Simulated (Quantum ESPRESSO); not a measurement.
The system is Ta, space group Im-3m.

```xyz
1
Lattice="-1.6599 1.6599 1.6599 1.6599 -1.6599 1.6599 1.6599 1.6599 -1.6599" Properties=species:S:1:pos:R:3 pbc="T T T"
Ta    0.0000    0.0000    0.0000
```

Computed with Quantum ESPRESSO 7.5: DFT PBE, scalar-relativistic, plane waves, PseudoDojo norm-conserving pseudopotentials. Settings: cutoff 58 Ry, 16×16×16 k-mesh, Marzari-Vanderbilt occupations, smearing width 0.02 Ry, 4×4×4 q-mesh, acoustic sum rule “crystal”, DOS mesh 19×19×19.

Gaussian broadening 0.02 Ry.

Q: What does the calculation give for the alpha^2 F against phonon energy?

λ = 2∫α²F(ω)/ω dω weights soft modes most: the lower half of the spectrum holds 14 % of the area but 25 % of λ. The coupling constant from the curve is λ = 1.1; modes below 12.0 meV give half. The most distinct maxima of the alpha^2 F lie at 10.17, 15.64 and 16.98 meV, the highest at 15.6 meV.

The alpha^2 F has structure finer than the step of the table below, so its rows give means over 0.5 meV, whole bins alone (the curve runs from 0.019 to 19.7 meV). Peaks (meV: height): 10.17: 1.11, 15.64: 2.94, 16.98: 1.80.

Gaussian broadening 0.02 Ry. Alpha^2 F against phonon energy; means over each step:

```
phonon energy (meV)  alpha^2 F
                0.5     8.7e-5
                1.0     7.3e-4
                1.5    0.00304
                2.0    0.00716
                2.5     0.0124
                3.0     0.0201
                3.5     0.0285
                4.0     0.0388
                4.5     0.0507
                5.0     0.0649
                5.5     0.0807
                6.0     0.0983
                6.5      0.119
                7.0      0.142
                7.5      0.166
                8.0      0.199
                8.5      0.240
                9.0      0.300
                9.5      0.401
               10.0      0.718
               10.5      0.757
               11.0      0.667
               11.5      0.480
               12.0      0.420
               12.5      0.398
               13.0      0.394
               13.5      0.435
               14.0      0.505
               14.5      0.471
               15.0      0.559
               15.5       1.19
               16.0      0.875
               16.5      0.999
               17.0       1.42
               17.5      0.482
               18.0      0.172
               18.5      0.124
               19.0     0.0876
```

Wall times in the study that this comes from, which may hold more runs than are used here (PBE, Ta, 1 atom, k-mesh 16×16×16, cutoff 58 Ry, q-mesh 4×4×4), on shared hosts:

| program | run | hardware | wall time |
| --- | --- | --- | --- |
| Quantum ESPRESSO's ph.x | phonons by linear response | 8 MPI ranks of Arm Neoverse V2 | 26 min |
| Quantum ESPRESSO's matdyn.x | phonon density of states, Eliashberg function | 1 thread of Arm Neoverse V2 | 21 s |

Each time is that of one step. Some steps read the files of earlier runs, which need not all be listed here.

[Host names and launcher messages were left out of these logs when they were recorded.]

[Logs are printed without paths, hosts, clocks, repeated set-up lines and the standing remarks that a program may print on its own settings, such as how far it seeks lower states.]

[Hosts, paths, dates, database ids (printed as entryN), source tags and the programs' standing remarks are cut or masked in the printed files.]
